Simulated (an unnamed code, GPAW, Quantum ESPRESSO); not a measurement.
# Simulated XPS, UPS and emission spectra of CsSnBr3, part 9 of 11

Wanted: projected DOS of CsSnBr3, weighted into photoemission and X-ray emission spectra, at several levels of theory.

unnamed code, Quantum ESPRESSO 7.5 and GPAW 26.7.0; DFT, PBEsol, plane-wave PAW, default files, scalar-relativistic (the session's first sound run).

So far. Step 7 (Quantum ESPRESSO: self-consistent run): At this level the gap is 0.42 eV on the k-mesh of the self-consistent run, which can miss the band edges. Step 10 (Quantum ESPRESSO: bands): On this path the gap is direct, 0.42 eV, with the valence top at R and the conduction bottom at R.

### Step 11. The same cell in GPAW

This step: DFT, PBEsol, PAW datasets of GPAW, plane waves, scalar-relativistic (GPAW 26.7.0).

GPAW, with its own PAW datasets and plane waves, is a further check on the main run's cell.

Contents of run.py:

```python
import json
import numpy as np
from ase import Atoms
from ase.parallel import paropen
from gpaw import GPAW, PW, FermiDirac, Mixer, MixerDif, setup_paths

setup_paths.insert(0, '.')
atoms = Atoms(['Cs', 'Sn', 'Br', 'Br', 'Br'],
              cell=[[5.839006, 0.0, 0.0], [0.0, 5.839006, 0.0], [0.0, 0.0, 5.839006]],
              scaled_positions=[[0.0, 0.0, 0.0], [0.5, 0.5, 0.5], [0.0, 0.5, 0.5], [0.5, 0.5, 0.0], [0.5, 0.0, 0.5]],
              pbc=(True, True, True))
params = dict(mode=PW(420),
              xc='PBEsol',
              kpts={'size': (4, 4, 4), 'gamma': True},
              occupations=FermiDirac(0.02),
              nbands=-14,
              maxiter=200,
              txt='gs.txt')
atoms.calc = calc = GPAW(**params)
atoms.get_potential_energy()
ef = calc.get_fermi_level()
nk, ns = len(calc.get_ibz_k_points()), calc.get_number_of_spins()
out = dict(free=atoms.get_potential_energy(force_consistent=True), ef=ef, nel=calc.get_number_of_electrons(), cell=atoms.cell[:], frac=atoms.get_scaled_positions(wrap=False),
           eig=[[calc.get_eigenvalues(k, s) for k in range(nk)] for s in range(ns)], forces=atoms.get_forces(apply_constraint=False))
dense = calc.fixed_density(kpts={'size': (6, 6, 6), 'gamma': True}, txt='dos.txt')
out['eig_dense'] = [[dense.get_eigenvalues(k, s) for k in range(len(dense.get_ibz_k_points()))] for s in range(ns)]
dos = dense.dos(shift_fermi_level=False)
e = ef + np.arange(-36, 12, 0.05)
out['e'], out['dos'] = e - ef, dos.raw_dos(e, width=0.1)
kpts = [[0.0, 0.0, 0.0], [0.0, 0.033333, 0.0], [0.0, 0.066667, 0.0], [0.0, 0.1, 0.0], ..., [0.5, 0.5, 0.0]]  # list cut here
bands = calc.fixed_density(kpts=kpts, symmetry='off', txt='bands.txt', convergence={'bands': -3})
out['band_e'] = [[bands.get_eigenvalues(k, s) for k in range(len(kpts))] for s in range(ns)]
with paropen('out.json', 'w') as f:
    json.dump(out, f, default=lambda a: a.tolist())
```

Launch:

```
$ gpaw-setup -f PBEsol Cs > setup.log
$ gpaw-setup -f PBEsol Sn > setup.log
$ gpaw-setup -f PBEsol Br > setup.log
$ OMP_NUM_THREADS=1 mpirun -n 4 gpaw python run.py > run.log
```

The program printed:

```text
__  _  _
 | _ |_)|_||  |
 |__||  | ||/\| - 26.7.0

units:  Angstrom and eV
cores:  4
OpenMP: True

Versions:

Paths:

Git-hashes:

OMP_NUM_THREADS: 1

Environment variables:
  GPAW_CPUPY:          False
  GPAW_DEBUG:          False
  GPAW_MPI_BACKEND:    cgpaw
  GPAW_MPI_OPTIONS:    None
  GPAW_NO_C_EXTENSION: False
  GPAW_NO_GPU_MPI:     False
  GPAW_TRACE:          False
  GPAW_USE_GPUS:       False

Input parameters:
  mode=PW(ecut=420.0),
  kpts=MonkhorstPack(size=(4, 4, 4), gamma=True),
  maxiter=200,
  nbands=-14,
  occupations=Occupations(name='fermi-dirac', width=0.02, fixmagmom=False),
  xc=XC(name='PBEsol')

Diagonalizing LCAO Hamiltonian
Converting LCAO to pw mode
     .-------------.
    /|             |
   / |             |
  /  |             |
 *   |             |
 |   |             |
 | Br|    Sn       |
 |   .-------------.
 |  /   Br        /
 | /      Br     /
 |/             /
 Cs------------*

Atoms  # Å, Bohr magnetons
|   | symbol |        x |        y |        z |    initial magnetic moments |
|---|--------|----------|----------|----------|-----------------------------|
| 0 |     Cs | 0.000000 | 0.000000 | 0.000000 | ( 0.0000,  0.0000,  0.0000) |
| 1 |     Sn | 2.919503 | 2.919503 | 2.919503 | ( 0.0000,  0.0000,  0.0000) |
| 2 |     Br | 0.000000 | 2.919503 | 2.919503 | ( 0.0000,  0.0000,  0.0000) |
| 3 |     Br | 2.919503 | 2.919503 | 0.000000 | ( 0.0000,  0.0000,  0.0000) |
| 4 |     Br | 2.919503 | 0.000000 | 2.919503 | ( 0.0000,  0.0000,  0.0000) |

Unit cell  # Å
| periodic |        x |        y |        z |  lengths |    angles |
|----------|----------|----------|----------|----------|-----------|
|      yes | 5.839006 | 0.000000 | 0.000000 | 5.839006 | 90.000000 |
|      yes | 0.000000 | 5.839006 | 0.000000 | 5.839006 | 90.000000 |
|      yes | 0.000000 | 0.000000 | 5.839006 | 5.839006 | 90.000000 |

Number of symmetries: 48
Symmetry operations  # r_c * U_cc + t_c -> r_c
|    | kind |            matrix            |
|----|------|------------------------------|
|  0 |  E   |  1, 0, 0,  0, 1, 0,  0, 0, 1 |
|  1 |  σ   |  1, 0, 0,  0, 1, 0,  0, 0,-1 |
|  2 |  σ   |  1, 0, 0,  0, 0, 1,  0, 1, 0 |
|  3 |  C4  |  1, 0, 0,  0, 0, 1,  0,-1, 0 |
|  4 |  C4  |  1, 0, 0,  0, 0,-1,  0, 1, 0 |
|  5 |  σ   |  1, 0, 0,  0, 0,-1,  0,-1, 0 |
|  6 |  σ   |  1, 0, 0,  0,-1, 0,  0, 0, 1 |
|  7 |  C2  |  1, 0, 0,  0,-1, 0,  0, 0,-1 |
|  8 |  σ   |  0, 1, 0,  1, 0, 0,  0, 0, 1 |
|  9 |  C2  |  0, 1, 0,  1, 0, 0,  0, 0,-1 |
| 10 |  C3  |  0, 1, 0,  0, 0, 1,  1, 0, 0 |
| 11 |  S6  |  0, 1, 0,  0, 0, 1, -1, 0, 0 |
| 12 |  S6  |  0, 1, 0,  0, 0,-1,  1, 0, 0 |
| 13 |  C3  |  0, 1, 0,  0, 0,-1, -1, 0, 0 |
| 14 |  C4  |  0, 1, 0, -1, 0, 0,  0, 0, 1 |
| 15 |  S4  |  0, 1, 0, -1, 0, 0,  0, 0,-1 |
| 16 |  C3  |  0, 0, 1,  1, 0, 0,  0, 1, 0 |
| 17 |  S6  |  0, 0, 1,  1, 0, 0,  0,-1, 0 |
| 18 |  σ   |  0, 0, 1,  0, 1, 0,  1, 0, 0 |
| 19 |  C4  |  0, 0, 1,  0, 1, 0, -1, 0, 0 |
| 20 |  C2  |  0, 0, 1,  0,-1, 0,  1, 0, 0 |
| 21 |  S4  |  0, 0, 1,  0,-1, 0, -1, 0, 0 |
| 22 |  S6  |  0, 0, 1, -1, 0, 0,  0, 1, 0 |
| 23 |  C3  |  0, 0, 1, -1, 0, 0,  0,-1, 0 |
| 24 |  S6  |  0, 0,-1,  1, 0, 0,  0, 1, 0 |
| 25 |  C3  |  0, 0,-1,  1, 0, 0,  0,-1, 0 |
| 26 |  C4  |  0, 0,-1,  0, 1, 0,  1, 0, 0 |
| 27 |  σ   |  0, 0,-1,  0, 1, 0, -1, 0, 0 |
| 28 |  S4  |  0, 0,-1,  0,-1, 0,  1, 0, 0 |
| 29 |  C2  |  0, 0,-1,  0,-1, 0, -1, 0, 0 |
| 30 |  C3  |  0, 0,-1, -1, 0, 0,  0, 1, 0 |
| 31 |  S6  |  0, 0,-1, -1, 0, 0,  0,-1, 0 |
| 32 |  C4  |  0,-1, 0,  1, 0, 0,  0, 0, 1 |
| 33 |  S4  |  0,-1, 0,  1, 0, 0,  0, 0,-1 |
| 34 |  S6  |  0,-1, 0,  0, 0, 1,  1, 0, 0 |
| 35 |  C3  |  0,-1, 0,  0, 0, 1, -1, 0, 0 |
| 36 |  C3  |  0,-1, 0,  0, 0,-1,  1, 0, 0 |
| 37 |  S6  |  0,-1, 0,  0, 0,-1, -1, 0, 0 |
| 38 |  σ   |  0,-1, 0, -1, 0, 0,  0, 0, 1 |
| 39 |  C2  |  0,-1, 0, -1, 0, 0,  0, 0,-1 |
| 40 |  σ   | -1, 0, 0,  0, 1, 0,  0, 0, 1 |
| 41 |  C2  | -1, 0, 0,  0, 1, 0,  0, 0,-1 |
| 42 |  C2  | -1, 0, 0,  0, 0, 1,  0, 1, 0 |
| 43 |  S4  | -1, 0, 0,  0, 0, 1,  0,-1, 0 |
| 44 |  S4  | -1, 0, 0,  0, 0,-1,  0, 1, 0 |
| 45 |  C2  | -1, 0, 0,  0, 0,-1,  0,-1, 0 |
| 46 |  C2  | -1, 0, 0,  0,-1, 0,  0, 0, 1 |
| 47 |  i   | -1, 0, 0,  0,-1, 0,  0, 0,-1 |

BZ-sampling:
  Number of BZ points: 64
  Number of IBZ points: 10

  Monkhorst-Pack size: [4, 4, 4]
  Monkhorst-Pack shift: [0.125, 0.125, 0.125]

K-points  # in reciprocal-cell coordinates
|   |                                coordinates |     weight |
|---|--------------------------------------------|------------|
| 0 | (  0.00000000,   0.00000000,   0.00000000) | 0.01562500 |
| 1 | (  0.25000000,   0.00000000,   0.00000000) | 0.09375000 |
| 2 | (  0.25000000,   0.25000000,   0.00000000) | 0.18750000 |
| 3 | (  0.25000000,   0.25000000,   0.25000000) | 0.12500000 |
| 4 | (  0.50000000,   0.00000000,   0.00000000) | 0.04687500 |
| 5 | (  0.50000000,   0.25000000,   0.00000000) | 0.18750000 |
| 6 | (  0.50000000,   0.25000000,   0.25000000) | 0.18750000 |
| 7 | (  0.50000000,   0.50000000,   0.00000000) | 0.04687500 |
| 8 | (  0.50000000,   0.50000000,   0.25000000) | 0.09375000 |
| 9 | (  0.50000000,   0.50000000,   0.50000000) | 0.01562500 |

Plane wave coefficients: 3912
Cutoff: 420.0 eV

Spin-components: 1 (collinear spins)
Bands:           36
Projectors:      26
Spin-degeneracy: 2
Datatype:        complex128

  Storage: CPU
  Wave functions: 22_389_120 bytes (5_597_280 per core)
  Projectors: 18_657_600 bytes (4_664_400 per core)

Parallelization:
  kpt:    2
  domain: 2
  band:   1

Density:
  Valence electrons: 44.0
  Components: 1
  Grid points: [28 28 28]
  Charge: 0.0  # |e|

Potential:
  Grid points: [28 28 28]

species:
  Cs:
    name:    Caesium
    Z:       55.0
    valence: 9
    core:    46
    charge:  0.0  # [|e|]
    compensation charges:
      type: gauss
      rc: 0.33  # [Å]
      lmax: 2
    cutoffs:
      filter: 2.06  # [Å]
      core: 2.51  # [Å]
    projectors
    | kind |    occ | energy [eV] | rcut [Å] |
    |------|--------|-------------|----------|
    |   5s |  2.000 |     -26.762 |    1.164 |
    |   6s |  1.000 |      -2.083 |    1.164 |
    |   5p |  6.000 |     -13.550 |    1.058 |
    |    p |        |      13.661 |    1.058 |
    |    d |        |       0.000 |    1.058 |

    Using partial waves for Cs as LCAO basis

  Sn:
    name:    Tin
    Z:       50.0
    valence: 14
    core:    36
    charge:  0.0  # [|e|]
    compensation charges:
      type: gauss
      rc: 0.38  # [Å]
      lmax: 2
    cutoffs:
      filter: 2.23  # [Å]
      core: 2.35  # [Å]
    projectors
    | kind |    occ | energy [eV] | rcut [Å] |
    |------|--------|-------------|----------|
    |   5s |  2.000 |     -10.584 |    1.201 |
    |   5p |  2.000 |      -3.711 |    1.270 |
    |   4d | 10.000 |     -25.798 |    1.185 |
    |    s |        |      16.628 |    1.201 |
    |    p |        |      23.501 |    1.270 |
    |    d |        |       1.413 |    1.185 |

    Using partial waves for Sn as LCAO basis

  Br:
    name:    Bromine
    Z:       35.0
    valence: 7
    core:    28
    charge:  0.0  # [|e|]
    compensation charges:
      type: gauss
      rc: 0.35  # [Å]
      lmax: 2
    cutoffs:
      filter: 1.98  # [Å]
      core: 2.38  # [Å]
    projectors
    | kind |    occ | energy [eV] | rcut [Å] |
    |------|--------|-------------|----------|
    |   4s |  2.000 |     -20.120 |    1.111 |
    |   4p |  5.000 |      -7.856 |    1.111 |
    |    s |        |       7.091 |    1.111 |
    |    p |        |      19.355 |    1.111 |
    |    d |        |       0.000 |    1.111 |

    Using partial waves for Br as LCAO basis

Reference energy: -592217.042489  # eV

eigensolver:
  PPCG
  Converge bands: occupied
  niter=2

density mixing:
  MSR1-Mixer
  Pratt-step length: 0.05
  Maximum mixing coefficient: 0.75
  Old densities: 10
  SVD Regularization: 0.005
  Good broyden scale: 1.0
  Trust region scale: 1.0
  Backstep threshold: 4.0
  History deletion threshold: 6.0
  Fourier metric: weight=20.0, sigma=0.015

occupation numbers:
  Fermi-Dirac:
    width: 0.0200  # eV

poisson solver:
  ecut: 3360.0  # eV

xc functional:
  name: PBEsol with 2 nearest neighbor stencil

convergence criteria:
- Maximum [total energy] change in last 3 cyles: 0.0005 eV / valence electron
- Maximum integral of absolute [dens]ity change: 0.0001 electrons / valence electron
- Maximum integral of absolute [eigenst]ate change: 4e-08 eV^2 / valence electron
maximum number of iterations: 200

SCF iterations
|iter     |      energy | eigst |  dens |
|---------|-------------|-------|-------|
|iter:   1|  -17.164600 | -0.25 |       |
|iter:   2|  -17.109652 | -2.22 | -1.34 |
|iter:   3|  -16.761620 | -2.23 | -1.38 |
|iter:   4|  -16.752345 | -3.62 | -1.89 |
|iter:   5|  -16.753274c| -4.64 | -2.40 |
|iter:   6|  -16.753373c| -5.67 | -3.15 |
|iter:   7|  -16.753382c| -7.04 | -3.70 |
|iter:   8|  -16.753384c| -7.75c| -4.17c|

Converged in 8 steps
Energy contributions relative to reference atoms: (reference = -592217.042489)

Energy contributions:
  Kinetic:          20.991067
  Coulomb:         -22.094264
  Zero:             -0.117612
  External:          0.000000
  Xc:              -15.532575
  Entropy:          -0.000001
  Spinorbit:         0.000000
  ----------------------------
  Free energy:     -16.753385
  Extrapolated:    -16.753384

dipole moment: (-56.054166, -56.054166, -56.054166)  # |e|*Ang

Fermi level: 3.419
Eigenvalues  # (at kpt = [0.000, 0.000, 0.000])
| band index |      eig [eV] | occ [0-2] |
|------------|---------------|-----------|
|          0 |       -18.969 |     2.000 |
|        ... |               |           |
|         14 |        -2.025 |     2.000 |
|         15 |        -2.025 |     2.000 |
|         16 |         0.248 |     2.000 |
|         17 |         0.248 |     2.000 |
|         18 |         0.248 |     2.000 |
|         19 |         0.378 |     2.000 |
|         20 |         0.378 |     2.000 |
|         21 |         0.378 |     2.000 |
|         22 |         5.367 |     0.000 |
|         23 |         6.459 |     0.000 |
|         24 |         6.459 |     0.000 |
|         25 |         7.090 |     0.000 |
|         26 |         7.090 |     0.000 |
|         27 |         7.090 |     0.000 |
|         28 |         8.089 |     0.000 |
|         29 |         8.089 |     0.000 |
|        ... |               |           |
|         35 |        12.259 |     0.000 |

Gap: 0.404 eV
Transition (v -> c):
  (s=0, k=9, n=21, [0.50, 0.50, 0.50]) -> (s=0, k=9, n=22, [0.50, 0.50, 0.50])
No difference between direct/indirect transitions

Forces  # eV/Ang
|        x |        y |       z |
|----------|----------|---------|
|  0.00000 |  0.00000 | 0.00000 |  # Cs   0
|  0.00000 | -0.00000 | 0.00000 |  # Sn   1
|  0.00000 |  0.00000 | 0.00000 |  # Br   2
| -0.00000 | -0.00000 | 0.00000 |  # Br   3
|  0.00000 |  0.00000 | 0.00000 |  # Br   4

  Forces:  0.040  #

Max RSS: 357.664  # MiB
```

This step gave:

```yaml
free_energy: -16.75 eV
fermi_energy: 3.419 eV
gap_on_the_path: 0.4041 eV
least_direct_gap_on_the_path: 0.4041 eV
valence_top_on_path: 0 eV
gap_from_the_dos_mesh: 0.4041 eV
```

Electronic bands along the path, in eV, zero at the valence-band maximum; v1 is the highest filled band, c1 the lowest empty one:

```
          point     v4     v3     v2     v1    c1    c2    c3    c4
              Γ  -2.98  -2.85  -2.85  -2.85  2.14  3.23  3.23  3.86
0.47 of the way  -3.04  -2.91  -2.91  -2.78  2.66  3.31  3.58  3.64
              X  -3.12  -2.97  -2.97  -1.99  1.41  3.61  4.21  4.28
0.53 of the way  -3.12  -3.03  -2.69  -1.68  1.16  2.58  3.99  4.13
              M  -3.25  -3.25  -2.49  -0.97  0.95  0.95  3.86  4.35
0.47 of the way  -3.04  -2.99  -2.73  -2.47  2.60  2.77  3.41  4.03
              Γ  -2.98  -2.85  -2.85  -2.85  2.14  3.23  3.23  3.86
0.47 of the way  -2.78  -2.78  -2.77  -2.58  2.74  2.74  2.90  3.59
              R  -2.48  -2.48  -2.48   0.00  0.40  0.40  0.40  3.64
0.47 of the way  -2.81  -2.75  -2.63  -1.48  0.88  2.17  2.47  3.98
              X  -3.12  -2.97  -2.97  -1.99  1.41  3.61  4.21  4.28
      jump to R  -2.48  -2.48  -2.48   0.00  0.40  0.40  0.40  3.64
0.53 of the way  -2.80  -2.80  -2.48  -0.83  0.71  0.71  2.47  4.14
              M  -3.25  -3.25  -2.49  -0.97  0.95  0.95  3.86  4.35
```

The DOS has structure finer than the step of the table below, so its rows give means over 1 eV, whole bins alone (the curve runs from -23.5 to 5.84 eV). Peaks (eV: height): -22.1: 54.6, -15.2: 16.0, -9.0: 28.0, -3.9: 11.4, -2.9: 15.9, 4.4: 9.68.

Table of DOS by E, zero at the valence-band maximum; means over each step:

```
E (eV)  DOS (states/eV/cell)
   -22                  12.0
   -21                     0
   -20                     0
   -19                     0
   -18                     0
   -17                     0
   -16                 0.537
   -15                  5.46
   -14                     0
   -13                     0
   -12                     0
   -11                     0
   -10                     0
    -9                  6.17
    -8                  1.40
    -7                 0.420
    -6               0.00931
    -5                  2.71
    -4                  3.99
    -3                  9.40
    -2                  1.40
    -1                 0.488
     0                0.0778
     1                  1.07
     2                  1.93
     3                  2.00
     4                  6.26
     5                  6.38
```

(Continued in part 10 of 11.)

[Logs are printed without paths, hosts, clocks, repeated set-up lines and the standing remarks that a program may print on its own settings, such as how far it seeks lower states.]

[Hosts, paths, dates, database ids (printed as entryN), source tags and the programs' standing remarks are cut or masked in the printed files.]

[Maps of the electrostatic potential energy from the unnamed code leave out the sawtooth potential of an applied field or a dipole correction, so their vacuum need not be flat; work functions include it.]

[Peak lists hold at most the 14 tallest peaks of each spectrum; further lines can be left out.]
